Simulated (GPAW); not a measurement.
# Energy-loss spectra of SnTe at finite momentum

What would EELS show for SnTe at finite q? The cell comes from an older database entry, whose edges can differ from later determinations, mostly by under a per cent.

Program: GPAW 26.7.0. Level of theory: DFT, PBE, plane-wave PAW (GPAW data sets), scalar-relativistic, RPA, finite momentum transfer. Results are calculated unless marked as measured.

The database entry behind the starting cell differs from later determinations by our own check (about 0.3 % short), so it need not match the best structure at ambient conditions.

## Step 1: The structure

The structure is cubic, space group Fm-3m (No. 225). Conventional cell: a = 6.302 Å, b = 6.302 Å, c = 6.302 Å, α = 90.00°, β = 90.00°, γ = 90.00°. Nearest to Te lie 6 Sn at 3.15 Å. Nearest to Sn lie 6 Te at 3.15 Å. Farther neighbours and most contacts between anions are not listed.

Structure file:

```cif
data_structure
_symmetry_space_group_name_H-M 'P 1'
_symmetry_Int_Tables_number 1
_cell_length_a 4.4560
_cell_length_b 4.4560
_cell_length_c 4.4560
_cell_angle_alpha 60.000
_cell_angle_beta 60.000
_cell_angle_gamma 60.000
_cell_volume 62.56
loop_
_atom_site_label
_atom_site_type_symbol
_atom_site_fract_x
_atom_site_fract_y
_atom_site_fract_z
_atom_site_occupancy
Te1 Te 0.50000 0.50000 0.50000 1
Sn2 Sn 0.00000 0.00000 0.00000 1
```

## Step 2: Ground state

The self-consistent density comes first; it also tells whether there is a gap, which decides the occupations and the need for a Drude term.

This step: DFT, PBE, plane-wave PAW (GPAW data sets), scalar-relativistic, ground state (GPAW 26.7.0).

Input file gs.py:

```python
from ase import Atoms
from ase.dft.bandgap import bandgap
from gpaw import GPAW, PW, FermiDirac

atoms = Atoms(['Te', 'Sn'],
              cell=[[0.000000000000, 3.150850000000, 3.150850000000],
                    [3.150850000000, 0.000000000000, 3.150850000000],
                    [3.150850000000, 3.150850000000, 0.000000000000]],
              scaled_positions=[[0.500000000000, 0.500000000000, 0.500000000000],
                                [0.000000000000, 0.000000000000, 0.000000000000]],
              pbc=[True, True, True])
atoms.calc = GPAW(mode=PW(500), xc='PBE', kpts={'size': (6, 6, 6), 'gamma': True},
                  occupations=FermiDirac(0.05), maxiter=150, txt='gs.txt')
print('energy (eV)', atoms.get_potential_energy())
print('Fermi level (eV)', atoms.calc.get_fermi_level())
print('valence electrons', atoms.calc.get_number_of_electrons())
print('gap (eV)', bandgap(atoms.calc, output=None)[0])
print('direct gap (eV)', bandgap(atoms.calc, direct=True, output=None)[0])
atoms.calc.write('gs.gpw')
```

Command:

```
> OMP_NUM_THREADS=1 python gs.py
```

Numbers of over 12 decimals in the logs are rounded to 6 here.

The program printed:

```text
__  _  _
 | _ |_)|_||  |
 |__||  | ||/\| - 26.7.0

Versions:
  Python: 3.12.14
  ASE:    3.29.0
  Numpy:  2.5.5
  Scipy:  1.18.1
  Libxc:  7.0.0

Input parameters:
  mode=PW(ecut=500.0),
  kpts=MonkhorstPack(size=(6, 6, 6), gamma=True),
  maxiter=150,
  occupations=Occupations(name='fermi-dirac', width=0.05, fixmagmom=False),
  xc=XC(name='PBE')

Diagonalizing LCAO Hamiltonian
Converting LCAO to pw mode

[...]
|          2 |       -15.431 |     2.000 |
|          3 |       -15.431 |     2.000 |
[...]
|         11 |         9.802 |     0.000 |
|         12 |         9.802 |     0.000 |

Gap: 0.107 eV
Transition (v -> c):
  (s=0, k=15, n=9, [0.50, 0.50, 0.50]) -> (s=0, k=15, n=10, [0.50, 0.50, 0.50])
No difference between direct/indirect transitions

--- standard output ---
energy (eV) -7.801258
Fermi level (eV) 6.520670
valence electrons 20.0
gap (eV) 0.106524
direct gap (eV) 0.106524
[key lines of the parts left out:]
Converged in 8 steps
Free energy:      -7.802350
dipole moment: (-21.373445, -21.373445, -21.373445)  # |e|*Ang
```

The job ended after 6 s (1 thread of Arm Neoverse V2, shared host; peak memory 0.14 GiB).

Numbers from this step:

- energy: -7.801 eV
- Fermi energy: 6.521 eV
- electrons: 20

The gap, 0.11 eV, is so small that the occupations stay smeared.

## Step 3: Bands for the response

At the fixed density, many empty bands are solved on the mesh of the response, since the spectrum sums over them.

This step: DFT, PBE, plane-wave PAW (GPAW data sets), scalar-relativistic, bands at fixed density (GPAW 26.7.0).

Input file nscf.py:

```python
from ase.dft.bandgap import bandgap
from gpaw import GPAW, FermiDirac

calc = GPAW('gs.gpw').fixed_density(kpts={'size': (10, 10, 10), 'gamma': True}, nbands=47, convergence={'bands': 41},
                                    occupations=FermiDirac(0.05), txt='nscf.txt')
print('gap (eV)', bandgap(calc, output=None)[0])
print('direct gap (eV)', bandgap(calc, direct=True, output=None)[0])
print('top band over the Fermi level (eV)', min(calc.get_eigenvalues(kpt=k)[40] for k in range(len(calc.get_ibz_k_points()))) - calc.get_fermi_level())
calc.write('full.gpw', mode='all')
```

Command:

```
> OMP_NUM_THREADS=1 python nscf.py
```

The program printed:

```text
Diagonalizing LCAO Hamiltonian
Converting LCAO to pw mode
convergence criteria:
- Maximum integral of absolute [eigenst]ate change: 4e-08 eV^2 / valence electron
maximum number of iterations: 150

SCF iterations
|iter     |      energy | eigst |  dens |
|iter:   1||             | +3.70 |       |
|iter:   2||             | +2.30 |       |
|iter:   3||             | +1.41 |       |
[...]
|iter:  13||             | -6.65 |       |
|iter:  14||             | -7.26 |       |
|iter:  15||             | -7.76c|       |
SCF steps: 15
  __  _  _
 | _ |_)|_||  |
 |__||  | ||/\| - 26.7.0

Versions:
  Python: 3.12.14
  ASE:    3.29.0
  Numpy:  2.5.5
  Scipy:  1.18.1
  Libxc:  7.0.0

Input parameters:
  mode=PW(ecut=500.0),
  convergence={'bands': 41},
  gpts=array([24, 24, 24]),
  kpts=MonkhorstPack(size=(10, 10, 10), gamma=True),
  maxiter=150,
  nbands=47,
  occupations=Occupations(name='fermi-dirac', width=0.05, fixmagmom=False),
  parallel={},
  xc=XC(name='PBE')

--- standard output ---
gap (eV) 0.106524
direct gap (eV) 0.106524
top band over the Fermi level (eV) 27.641712
```

Wall time 80 s (1 thread); peak memory 0.22 GiB.

## Step 4: Loss at finite momentum

The inverse dielectric function at finite momentum is what electrons and inelastic X-rays measure.

This step: DFT, PBE, plane-wave PAW (GPAW data sets), scalar-relativistic, RPA, finite momentum transfer (GPAW 26.7.0).

Input file eels.py:

```python
import numpy as np
from gpaw.response.df import DielectricFunction

df = DielectricFunction('full.gpw', frequencies={'type': 'nonlinear', 'domega0': 0.03, 'omega2': 8},
                        ecut=60,
                        eta=0.1,
                        nbands=41,
                        txt='df.txt')
for i, q_c in enumerate([[0.1000000000, 0.0000000000, 0.0000000000], [0.2000000000, 0.0000000000, 0.0000000000], [0.5000000000, 0.0000000000, 0.0000000000]]):
    df.get_eels_spectrum(xc='RPA', q_c=np.array(q_c), filename=f'eels_{i}.csv')
```

Command:

```
> OMP_NUM_THREADS=1 python eels.py
```

The program printed:

```text
Using integrator: PointIntegrator
NonLinearFrequencyDescriptor(from 0.000 to 53.065 eV, 473 points)
Nonperiodic BCs:  [False False False]
Using integrator: PointIntegrator
NonLinearFrequencyDescriptor(from 0.000 to 53.065 eV, 473 points)
Nonperiodic BCs:  [False False False]
Using integrator: PointIntegrator

Calculating chi0 body with:
    Ground state adapter containing:
    Number of spins: 1
    Number of kpoints: 1000
    Number of irreducible kpoints: 47
    Number of completely occupied states: 9
    Number of partially occupied states: 13

    Linear response parametrization:
    q_c: [0.1, 0.0, 0.0]
    Number of frequency points: 473
    Planewave cutoff: 60.0
    Number of bands: 41
    Number of planewaves: 62
    Broadening (eta): 0.1

Integrating chi0 body.

Symmetries of q_c:
    Direct symmetries (Uq -> q): 6
    Indirect symmetries (TUq -> q): 0
In total 6 allowed symmetries.

220 groups of equivalent kpoints. 78.0% reduction.

Integral kind: spectral function
```

It took 54 s on 1 thread; peak memory 0.35 GiB.

This step gave:

| Property | Result |
| --- | --- |
| centre of weight of the strongest loss peak in the window | 14.87 eV |

The loss function −Im 1/ε(q,E) has structure finer than the step of the table below, so its rows give means over 1 eV, whole bins alone (the curve runs from 0 to 27.5 eV). Peaks (eV: height): q = 0.17 Å⁻¹ 14.9: 3.31; q = 0.35 Å⁻¹ 15.2: 3.07; q = 0.86 Å⁻¹ 9.5: 0.705, 16.1: 1.43, 21.1: 1.63.

The momentum lies along (-0.58, 0.58, 0.58); shown as far as the bands summed reach, 27 eV; sum at mesh points, not converged in k. Table of loss function −Im 1/ε(q,E) by energy loss; means over each step:

| energy loss (eV) | q = 0.17 Å⁻¹ | q = 0.35 Å⁻¹ | q = 0.86 Å⁻¹ |
| --- | --- | --- | --- |
| 1 | 0.00720 | 0.00444 | 0.00286 |
| 2 | 0.0193 | 0.0176 | 0.0117 |
| 3 | 0.0259 | 0.0271 | 0.0289 |
| 4 | 0.0626 | 0.0384 | 0.0560 |
| 5 | 0.141 | 0.0770 | 0.0871 |
| 6 | 0.259 | 0.189 | 0.120 |
| 7 | 0.246 | 0.332 | 0.160 |
| 8 | 0.259 | 0.386 | 0.282 |
| 9 | 0.347 | 0.374 | 0.501 |
| 10 | 0.461 | 0.448 | 0.564 |
| 11 | 0.659 | 0.620 | 0.464 |
| 12 | 0.953 | 0.846 | 0.506 |
| 13 | 1.49 | 1.21 | 0.558 |
| 14 | 2.52 | 1.96 | 0.724 |
| 15 | 3.05 | 2.81 | 0.946 |
| 16 | 2.10 | 2.24 | 1.26 |
| 17 | 1.62 | 1.82 | 1.30 |
| 18 | 1.37 | 1.39 | 1.46 |
| 19 | 0.976 | 1.06 | 1.45 |
| 20 | 0.606 | 0.735 | 1.49 |
| 21 | 0.454 | 0.562 | 1.55 |
| 22 | 0.422 | 0.529 | 1.12 |
| 23 | 0.602 | 0.638 | 0.904 |
| 24 | 0.519 | 0.533 | 0.666 |
| 25 | 0.482 | 0.473 | 0.558 |
| 26 | 0.454 | 0.438 | 0.483 |

## Step 5: Summary of results

- centre of weight of the strongest loss peak in the window (loss at finite momentum, q = 0.17 per Å): 14.9 eV

What this shows: At q = 0.17 Å⁻¹ the loss function has distinct maxima near 14.8 eV, 17.7 eV and 23.1 eV. Heights and fine structure depend on the k-mesh and the broadening typed. Spin-orbit coupling is left out although heavy atoms are present. The window ends at 27 eV, and stronger loss can lie above it. 

[Machine, clock and banner lines and Python warnings are left out of the logs.]

[Logs are printed without paths, hosts, clocks, repeated set-up lines and the standing remarks that a program may print on its own settings, such as how far it seeks lower states.]

[Hosts, paths, dates, database ids (printed as entryN), source tags and the programs' standing remarks are cut or masked in the printed files.]
